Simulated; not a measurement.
# GaSb (F-43m): stress along the axis against strain, fitted and tested on a withheld row

The database entry behind the starting cell differs from later determinations by our own check (about 0.4 % long), so it need not match the best structure at ambient conditions.

System: GaSb (F-43m), 1 Ga and 1 Sb in the cell. From the study “GaSb (F-43m): modes against uniaxial strain along [001]”.

Method: DFT PBEsol, scalar-relativistic, plane waves, PAW; PAW set soft_1. Settings shared by all rows: cutoff 420 eV, 12×12×12 k-mesh, Gaussian occupations. Spin-orbit coupling is left out, which can matter for the heavy elements here. The PAW files were made for PBE; the program adapts parts of them to the functional of the run, but their partial waves stay those of PBE, an approximation that was not tested in this session. Only the zone centre was solved, so an instability at another wavevector cannot show here. The k mesh is shifted off Γ, so the gap on the mesh misses a band edge that lies there. The shift also lowers the symmetry that the program can use, which splits degenerate modes slightly; labels are left out.

Stress is positive in compression; energies are extrapolated to zero smearing, and E0 is that at rest; the edges not held and the atoms are relaxed in each cell; all runs use 12×12×12 k points and Gaussian smearing of 0.015 eV.

The table, with one value held back:

```
strain (%)  stress along the axis (GPa)
        -4                        2.147
        -3                        1.646
        -2                        1.120
        -1                        0.570
         0                        0.000
         1                       -0.590
         2                       -1.195
         3                       -1.812
         4                            ?
```

Q: Fit the rows given and predict the stress along the axis at strain = 4 %.

**Law.** Hooke's law makes the stress proportional to the strain at first, and higher-order elasticity bends the line, so a cubic is fitted; stress is positive in compression. In symbols, σ = c0 + c1 x + c2 x² + c3 x³, x in %, with stress along the axis in GPa.

**Fit.** Least squares on 8 rows gives c0 = -7.1645e-4, c1 = -0.58036, c2 = -0.0091342 and c3 = 4.3434e-4.

```
strain (%)  computed      fit  computed − fit
        -4     2.147   2.1468          0.0002
        -3     1.646   1.6464         -0.0004
        -2     1.120   1.1200          0.0000
        -1     0.570   0.5701         -0.0001
         0     0.000  -0.0007          0.0007
         1    -0.590  -0.5898         -0.0002
         2    -1.195  -1.1945         -0.0005
         3    -1.812  -1.8123          0.0003
```

The slope at zero strain gives a Young’s modulus of −100 c1 = 58 GPa along [001].

**Prediction.** At strain = 4 % the law predicts -2.4405 GPa. The computed value is -2.438 GPa, 0.0025 above the prediction (0.1 % of it). The row lies beyond the fitted rows, so this is an extrapolation. The miss is 6.7 times the rms residual of the fit, 0.0004.

Measured cost of this study's runs, whether or not they are used above (PBEsol, GaSb, 2 atoms, k-mesh 12×12×12, cutoff 420 eV), all on 4 threads of Intel Xeon at 2.60GHz (Ice Lake), shared host:

| run | runs | wall time |
| --- | --- | --- |
| cell relaxation | 10 | 8 to 35 s each |
| DFPT phonons | 9 | 30 to 81 s each |

[Logs are printed without paths, hosts, clocks, repeated set-up lines and the standing remarks that a program may print on its own settings, such as how far it seeks lower states.]

[Hosts, paths, dates, database ids (printed as entryN), source tags and the programs' standing remarks are cut or masked in the printed files.]
